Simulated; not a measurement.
**Where O_i (void) puts its levels in the gap of C (Fd-3m)**

Charge states of O_i (void) in C (Fd-3m), set against the band edges. Model: a cell of 128 host atoms with 1 O put in.

Calculated with an electronic-structure code; place-levels on PBEsol runs: charge-transition levels and formation energies with image-charge correction and potential alignment at the atomic sites; PAW set soft_1.

The experiments to compare with:

For C, diamond (bulk crystal), “Enhanced Electron Emission Performance and Air‐Surface Stability in ScO‐Terminated Diamond for Thermionic Energy Converters” (2024, pmc:11600692) quotes earlier work: band gap (experimental band gap used as input) 5.47 eV [Literature experimental gap used as input, no source or temperature given; indirect gap …].

## 1. Set-up

The cell holds 129 atoms: 128 C and 1 O. Cell: a = 10.052 Å, b = 10.052 Å, c = 10.052 Å, α = 60.0°, β = 60.0°, γ = 60.0°. It derives from C (space group Fd-3m). Nearest the centre at fractional (0.188, 0.688, 0.688): O129 at 0.00 Å, C61 at 1.54 Å, C55 at 1.54 Å, C31 at 1.54 Å, C63 at 1.54 Å, C54 at 1.78 Å, C56 at 1.78 Å, C62 at 1.78 Å.

The host's dielectric constants go in as inputs: 5.87 for the electrons alone, 5.87 with the ions, from a response run on this crystal (DFPT, PBEsol) at that run's own cell.

The cell's shortest repeat is 10.1 Å.

## 2. Charge states

Levels follow from differences of total energies between charge states, each relaxed by itself.

Each atom starts 0.05 Å or so off its site in a random direction: a symmetric start keeps its symmetry, and would miss off-centre moves and Jahn–Teller distortions. Forces are taken at one point at (¼, ¼, ¼). The cell holds 2 electrons more than the neutral one, with a uniform background that keeps it neutral on the whole.

The sampling was tested on the host first: at the k-points planned (1x1x1 shifted 0.25 0.25 0.25) its energy lies 0.034 eV an atom from the dense-mesh value, so the final energies take a denser sampling.

One of the inputs; charge, spin and start change from state to state.

qm2.relax/input.yaml reads:

```yaml
crystal:
  lattice:
    - [0.0, 1.77688093, 1.77688093]
    - [1.77688093, 0.0, 1.77688093]
    - [1.77688093, 1.77688093, 0.0]
  atoms:
    - { symbol: C, position: [0.0, 0.0, 0.0] }
    - { symbol: C, position: [0.25, 0.25, 0.25] }
  supercell: [4, 4, 4]
  defects: [{ interstitial: { symbol: O, position: [0.1875, 0.6875, 0.6875] } }]
total_charge: -2
basis:
  ecutwfc: 420
  xc_grid: 2
hamiltonian:
  xc: pbesol
  pseudopotentials: { kind: paw, paw: { folder: soft_1 }, xc_functional: pbe }
kpoints:
  mp_grid: { grid: [1, 1, 1], shift: [0.25, 0.25, 0.25] }
scf:
  occupations: { method: fixed }
  max_iter: 100
output:
  forces: true
  charged_corrections: { epsilon: 5.87, static_epsilon: 5.87 }
relax:
  f_tol: 0.02
  max_steps: 80
  random_displacement: { amplitude: 0.05, seed: 351 }
checkpoint:
  write: "../qm2.relax.run"
  compress: false
  write_wavefunctions: true
  write_every: 100000
```

Run with:

```
$ dft run input.yaml --threads 4 --pin off --max-ram 7536MiB --backend cpu --events-out ev --progress --plain --runs-dir out
```

The relaxed structure is kept and the sampling changed to a 2×2×2 shifted mesh.

The run of this state that the levels use, under PBEsol:

qm2.point/input.yaml reads:

```yaml
crystal:
  checkpoint: "../qm2.relax.run"
  host: checkpoint
total_charge: -2
basis:
  ecutwfc: 420
  xc_grid: 2
hamiltonian:
  xc: pbesol
  pseudopotentials: { kind: paw, paw: { folder: soft_1 }, xc_functional: pbe }
kpoints:
  mp_grid: { grid: [2, 2, 2], shift: [0.5, 0.5, 0.5] }
scf:
  occupations: { method: fermi_dirac, width: 0.01 }
  max_iter: 100
output:
  forces: true
  eigenvalues: true
  charged_corrections:
    epsilon: 5.87
    static_epsilon: 5.87
    defect_position: [0.1875, 0.6875, 0.6875]
  eigenstates: { localisation: true }
  populations: true
  band_densities: [{ bands: [v1, v1] }, { bands: [c1, c1] }]
  write_density: true
  write_potential: true
  volumetric_format: npy
checkpoint:
  read: "../qm2.relax.run"
  write: "../qm2.point.run"
  compress: false
  write_wavefunctions: false
  write_every: 100000
```

Relaxations under PBEsol at one point at (¼, ¼, ¼); times on 4 threads of Arm Neoverse V1, shared host:

```
charge  moment (μB)  occupations    outcome  steps  largest displacement against the far atoms (Å)     time
    −2            0        fixed  converged     18                                            1.28  4.2 min
    −1            1        fixed  converged     16                                            1.09  7.8 min
     0            0        fixed  converged     25                                            1.10  6.1 min
    −2            2        fixed  converged     20                                            1.10   10 min
```

Single points under PBEsol at a 2×2×2 shifted mesh; times on 4 threads of Arm Neoverse V1, shared host:

```
charge  moment (μB)  occupations    outcome     time
    −2            0  fermi-dirac  converged    2 min
    −1            1  fermi-dirac  converged  4.4 min
     0            0  fermi-dirac  converged  2.1 min
    −2            2  fermi-dirac  converged  4.1 min
```

Distances (Å) from O129 to the nearest atoms after relaxation with PBEsol:

```
charge  moment (μB)      1.      2.      3.      4.      5.      6.
    −2            0  C 1.28  C 1.32  C 1.90  C 2.03  C 2.03  C 2.22
    −2            2  C 1.28  C 1.28  C 1.87  C 1.87  C 2.11  C 2.11
    −1            1  C 1.28  C 1.28  C 1.87  C 1.87  C 2.11  C 2.11
     0            0  C 1.27  C 1.27  C 1.87  C 1.87  C 2.11  C 2.11
```

## 3. place-levels, PBEsol

A charged cell interacts with its images and the background, and its potential has another zero than the host's. place-levels removes the first by a point-charge model, screened by the static dielectric constant since the ions have relaxed around the charge, and the second by comparing potentials at atoms far from the defect.

The host is a run of the defect-free crystal in the same cutoffs, grids and k-points, so that basis and sampling errors cancel in part in the differences. The host is run in a cell of 2 atoms on a matching mesh. Its band edges are searched through the zone by a band path, so the gap is smaller than, or equal to, that on the mesh. Chemical potentials are energies per atom of O (O2 molecule), run with the same functional and cutoff.

levels.point.yaml reads:

```yaml
host:
  run: host.point.run
states: [qm2.point.run, qm1_M1.point.run, q0.point.run, qm2_M2.point.run]
geometry_from:
  qm2.point.run: qm2.relax.run
  qm1_M1.point.run: qm1_M1.relax.run
  q0.point.run: q0.relax.run
  qm2_M2.point.run: qm2_M2.relax.run
  host.point.run: host.relax.run
chemical_potentials:
  O:
    energy: -558.291301
    dataset: <sha256 of the dataset>
epsilon: 5.87
static_epsilon: 5.87
vertical:
  - { from: qm2.point.run, to: qm2.point_neutral.run }
  - { from: qm1_M1.point.run, to: qm1_M1.point_neutral.run }
  - { from: qm2_M2.point.run, to: qm2_M2.point_neutral.run }
```

Run with:

```
$ dft place-levels levels.point.yaml -- --threads 4 --pin off --max-ram 7536MiB
```

Numbers of over 12 decimals in the logs are rounded to 6 here.

Output:

```text
[... repeated set-up lines and file paths are left out, and long positions are rounded to six places ...]
(0/-1) 4.065 eV above the valence edge (+4.527 eV without the band-filling correction), in the conduction band
(-1/-2) 4.080 eV above the valence edge (+5.166 eV without the band-filling correction), in the conduction band
formation energy of charge 0: +7.222 eV with the Fermi level at the valence edge
formation energy of charge -1: +11.287 eV with the Fermi level at the valence edge
formation energy of charge -2: +15.367 eV with the Fermi level at the valence edge
vertical -2 to 0: no energy, since no alignment is typed
  the change from vertical[0].from (qm2.point.run) to vertical[0].to (qm2.point_neutral.run): by its potential at epsilon 5.87 it stands at 0.315 0.623 0.532, with an rms radius of about 2.7 Å (1.2 2.0 1.3 Å across the planes of the cell's vectors); [...]
vertical -1 to 0: no energy, since no alignment is typed
  the change from vertical[1].from (qm1_M1.point.run) to vertical[1].to (qm1_M1.point_neutral.run): by its potential at epsilon 5.87 it stands at 0.299 0.514 0.781, with an rms radius of about 4.6 Å (2.7 2.7 2.7 Å across the planes of the cell's vectors); [...]
vertical -2 to 0: no energy, since no alignment is typed
  the change from vertical[2].from (qm2_M2.point.run) to vertical[2].to (qm2_M2.point_neutral.run): by its potential at epsilon 5.87 it stands at 0.280 0.510 0.802, with an rms radius of about 5.3 Å (3.0 3.1 3.1 Å across the planes of the cell's vectors); [...]
  edges by pbesol, gap 4.020 eV; the host is sampled to repeats of 20.10 Å
  the defect's cells are sampled to repeats of 20.10 Å, like sampling
  charge 0: +0.000 eV for its dipole among its images, +0.000 omitted
  charge -1: -32106.6102 eV with its correction of +0.164 eV, at epsilon 5.87, aligned at sites: +0.2315 eV, mean over 46 atomic sites at or beyond 5.03 Å from the defect at [0.1875, 0.6875, 0.6875], with +0.000000 for the charge's moments and without [...]
  charge -2: -32087.9102 eV with its correction of +0.826 eV, at epsilon 5.87, aligned at sites: +0.3784 eV, mean over 46 atomic sites at or beyond 5.03 Å from the defect at [0.1875, 0.6875, 0.6875], with +0.000001 for the charge's moments and without [...]
  charge -2: states[0] (qm2.point.run) stands 0.596 eV higher, with a moment of 0.00 μB against 2.00
  of states[1] (qm1_M1.point.run): it parts from the run at its places by a charge that spreads by about 2.7 Å along one vector (1.4 Å or more is wide), by its potential at epsilon 5.87, taken for that of held ions (one typed too small widens it), where the [...]
  of states[3] (qm2_M2.point.run): it parts from the run at its places by a charge that spreads by about 3.1 Å along one vector (1.4 Å or more is wide), by its potential at epsilon 5.87, taken for that of held ions (one typed too small widens it), where the [...]
  of states[0] (qm2.point.run): it parts from the run at its places by a charge that spreads by about 2 Å along one vector (1.4 Å or more is wide), by its potential at epsilon 5.87, taken for that of held ions (one typed too small widens it), where the cell [...]
  of vertical[0].from (qm2.point.run): it parts from the run at its places by a charge that spreads by about 2 Å along one vector (1.4 Å or more is wide), by its potential at epsilon 5.87, taken for that of held ions (one typed too small widens it), where the [...]
  of vertical[1].from (qm1_M1.point.run): it parts from the run at its places by a charge that spreads by about 2.7 Å along one vector (1.4 Å or more is wide), by its potential at epsilon 5.87, taken for that of held ions (one typed too small widens it), [...]
  of vertical[2].from (qm2_M2.point.run): its moments are held at its close (magnetization.spin_locking), by a field of 0.097 eV a Bohr magneton, and its energy and levels are of the state that this holds: a run that lets them go can end lower; [...]
```

The job ended after 0.69 s (4 threads of Arm Neoverse V1, shared host).

Levels between the charges placed, in eV above the valence top:

```
        gap (eV)  (0/−1)  (−1/−2)
PBEsol      4.02    4.07     4.08
```

Corrections by state:

```
charge  moment (μB)  image terms and alignment (eV)  band filling (eV)  ε used  over the lowest of its charge, as the program ranks them, band filling apart (eV)
     0          0.0                           0.000                  -       -                                                                              0.000
    −1          1.0                           0.164             -0.462    5.87                                                                              0.000
    −2          2.0                           0.826             -1.549    5.87                                                                              0.000
    −2          0.0                           1.324                  -    5.87                                                                              0.596
```

The charged structures listed were also run neutral, and place-levels reads from each pair, by the potential or the spins, how wide the charge is by which they differ; that can be the carrier of either run.

```
charge  rms radius (Å)  spread where it is widest against the cell (Å)  wide from (Å)  reading
    −1             4.6                                            2.68           1.42     wide
    −2             5.3                                            3.10           1.42     wide
```

The neutral runs of these pairs need not share the spin of the lowest neutral state, and very wide values only mean spread over the cell.

From the program's caveats on the states, each cut to its opening words:

- charge −1 (1 μB): it parts from the run at its places by a charge that spreads by about 2.7 Å along one vector (1.4 Å or more is wide), by its potential at epsilon 5.87, taken [...]
- charge −1 (1 μB): a band-filling correction moves a carrier to the host's band edge, which changes its energy by -0.462 eV
- charge −2 (2 μB): it parts from the run at its places by a charge that spreads by about 3.1 Å along one vector (1.4 Å or more is wide), by its potential at epsilon 5.87, taken [...]
- charge −2 (2 μB): a band-filling correction moves a carrier to the host's band edge, which changes its energy by -1.549 eV
- charge −2 (2 μB): its moments are held at its close (magnetization.spin_locking), by a field of 0.097 eV a Bohr magneton, and its energy and levels are of the state that this [...]
- charge −2: it parts from the run at its places by a charge that spreads by about 2 Å along one vector (1.4 Å or more is wide), by its potential at epsilon 5.87, taken for [...]
- charge −2: the far atoms show a dipole or second moment of the defect's charge, for which the correction takes or leaves out 0.231 eV: further moments aren't read, and [...]

Formation energies (eV), elemental references (Δμ(O) = 0.00 eV):

```
charge  Fermi level at the valence top  at the conduction bottom
     0                            7.22                      7.22
    −1                           11.29                      7.27
    −2                           15.37                      7.33
```

## 4. Effect of the sampling

The relaxations' own energies give the levels at their sampling, for comparison.

levels.relax_mesh.yaml reads:

```yaml
host:
  run: host.relax.run
states: [qm2.relax.run, qm1_M1.relax.run, q0.relax.run, qm2_M2.relax.run]
chemical_potentials:
  O:
    energy: -558.291301
    dataset: <sha256 of the dataset>
```

Run with:

```
$ dft place-levels levels.relax_mesh.yaml -- --threads 4 --pin off --max-ram 7536MiB
```

Output:

```text
[...]
formation energy of charge 0: +6.817 eV with the Fermi level at the valence edge
formation energy of charge -1: +11.147 eV with the Fermi level at the valence edge
formation energy of charge -2: +15.847 eV with the Fermi level at the valence edge
  edges by pbesol, gap 4.011 eV; the host is sampled to repeats of 10.05 Å
[... the lines on each state left out ...]
```

The job ended after 0.22 s (4 threads).

Levels between neighbouring charges, in eV above the valence top:

```
                        gap (eV)  (0/−1)  (−1/−2)
one point at (¼, ¼, ¼)      4.01    4.33     4.70
  a 2×2×2 shifted mesh      4.02    4.07     4.08
```

Going from one point at (¼, ¼, ¼) to a 2×2×2 shifted mesh moves formation energies against the elements by up to 0.48 eV; band-filling terms, which differ between samplings, are in these energies.

## 5. Summary of results

| Property | Result |
| --- | --- |
| gap of the host | 4.02 eV (PBEsol) |
| level (0/minus 1) | 4.07 eV above the valence top, past the conduction bottom (4.53 eV above the valence top without the band-filling term) |
| level (minus 1/minus 2) | 4.08 eV above the valence top, past the conduction bottom (5.17 eV above the valence top without the band-filling term) |
| lowest of the charges placed, just above the valence top (0.02 eV) | 0 |
| lowest of the charges placed, just below the conduction bottom (0.02 eV) | 0 |
| lowest formation energy at mid-gap of the charges run, elemental references | 7.22 eV |

**Reading.** Of the charges placed (−2, −1 and 0), 0 is the lowest from 0.02 eV above the valence top to 0.02 eV below the conduction bottom, a gap of 4.02 eV. Charges above 0 were not placed, so these runs say nothing of levels that involve them. States placed: 0 at 0 μB; −1 at 1 μB; −2 at 2 μB and 0 μB. Other spin states or structures, where not listed, weren't placed. The program finds carriers beyond a band edge of the host and adds a band-filling term at charge −2 (-1.55 eV) and −1 (-0.46 eV); steps to such a charge show no bound level, and a defect level inside a band would be read the same way. At charge −2, −1 and 0 the atom put in ends up to 1.3 Å from its starting place, so the name tells the start alone and the levels can join different sites. O is taken at its element; compounds, which aren't counted here, bound the chemical potentials and would shift these formation energies. Going from one point at (¼, ¼, ¼) to a 2×2×2 shifted mesh moves formation energies against the elements by up to 0.48 eV; band-filling terms, which differ between samplings, are in these energies. Keep in mind: PBEsol makes the gap too small and tends to spread out bound carriers; where a gas molecule sets a chemical potential or the host's formation energy, its binding is uncorrected; force components of up to 0.54 eV/Å remain in a run at the final settings.

Computed beside measured:

| quantity | measured | PBEsol |
| --- | --- | --- |
| band gap (least gap of the host) (eV) | 5.47 | 4.02 (-1.45 eV) |

Measured values from pmc:11600692 (2024).

How well it matches: The band gap is off by -1.45 eV: a clear miss. Local and semilocal functionals usually give gaps below the measured ones. Zero-point and thermal motion shift the measured gap.

[Logs are printed without paths, hosts, clocks, repeated set-up lines and the standing remarks that a program may print on its own settings, such as how far it seeks lower states.]

[Hosts, paths, dates, database ids (printed as entryN), source tags and the programs' standing remarks are cut or masked in the printed files.]

[Where a table of states has a column of steps, it counts the stored structures, which are thinned; the runs took as many ionic steps or more.]

[A defect's name tells the site on which it was built; relaxed atoms can leave that site.]

[For some hosts the program warned that the k-mesh of the response run may be too coarse for force constants and the static dielectric constant; such warnings are not shown here.]
